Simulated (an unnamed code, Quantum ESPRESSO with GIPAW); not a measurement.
# Working through the 35Cl shielding tensor of HCl

A GIPAW calculation (PBE, plane-wave PAW, Quantum ESPRESSO with GIPAW in a patched development version; no macroscopic shape term) gives this shielding tensor, in ppm and Cartesian axes, for one Cl site of HCl (atom 1; bound to H; site symmetry mm2):

```
    777.90        0.00        0.00
      0.00      783.98        0.00
      0.00        0.00     1092.54
```

The cell is the Imm2 form of a database entry, atoms relaxed, static and at 0 K.

To turn shieldings into shifts, lines fitted to measured solids are used. 35Cl: δ = (917.1 − σ), zero at aqueous Cl-, fitted to 4 measured values, from CuCl, KCl, LiCl and NaCl, with a scatter of 4.1 ppm r.m.s., on σ without the shape term. Kinds of site that fitted badly were split off after the misses were seen, so the scatter is that of the points kept.

**Task.** Find the isotropic shielding, the principal values, span and skew, and the reduced anisotropy and asymmetry, and turn them into shifts.

1. The isotropic value is a third of the trace: (777.90 + 783.98 + 1092.54) / 3 = 884.8 ppm.

2. Line positions depend to first order on the symmetric part alone, (σ + σᵀ)/2, which here differs from the tensor by rounding at most. Less the isotropic value it is

```
   -106.91        0.00        0.00
      0.00     -100.83        0.00
      0.00        0.00      207.73
```

3. For this traceless matrix D, let p = tr(D²)/6 = 10791 and q = det(D)/2 = 1119583. With φ = arccos(q / p^(3/2)) / 3 = 0.97°, the eigenvalues are 2√p cos(φ + 120°·m): 207.7, -100.8 and -106.9. So σ11 = 777.9, σ22 = 784.0 and σ33 = 1092.5 ppm.

4. Span Ω = σ33 − σ11 = 314.6 ppm. Skew κ = 3(σ_iso − σ22)/Ω = 0.96.

5. In the Haeberlen order, zz is the value farthest from σ_iso (1092.5), yy the nearest (784.0). The reduced anisotropy is σ_zz − σ_iso = 207.7 ppm and η = (σ_yy − σ_xx)/(σ_zz − σ_iso) = 0.03.

6. On the shift scale δ = (917.1 − σ): δ_iso = 32.3 ppm, δ11 = 139.2, δ22 = 133.2, δ33 = -175.4 ppm. From the shielding alone, a static powder pattern of a rigid site has its edges at δ11 and δ33 and its peak at δ22; the quadrupolar coupling of this nucleus reshapes it and can swamp it. The line's scatter, 4.1 ppm, is the least error to expect on δ_iso.

Measured cost of this study's runs, whether or not they are used above (PBE, HCl, 2 atoms, k-mesh 5×5×5, cutoff 55 Ry), all on 2 MPI ranks of Arm Neoverse V1, shared host:

| program | run | wall time |
| --- | --- | --- |
| Quantum ESPRESSO's pw.x | SCF | 9 s |
| Quantum ESPRESSO's gipaw.x | NMR shieldings | 59 s |

Each time is that of one step. Some steps read the files of earlier runs, which need not all be listed here.

[Banner, clock, file and message-heading lines were taken out of the pw.x and gipaw.x logs.]

[Logs are printed without paths, hosts, clocks, repeated set-up lines and the standing remarks that a program may print on its own settings, such as how far it seeks lower states.]

[Hosts, paths, dates, database ids (printed as entryN), source tags and the programs' standing remarks are cut or masked in the printed files.]

[This study's Quantum ESPRESSO runs used a patched development version (8.0dev).]
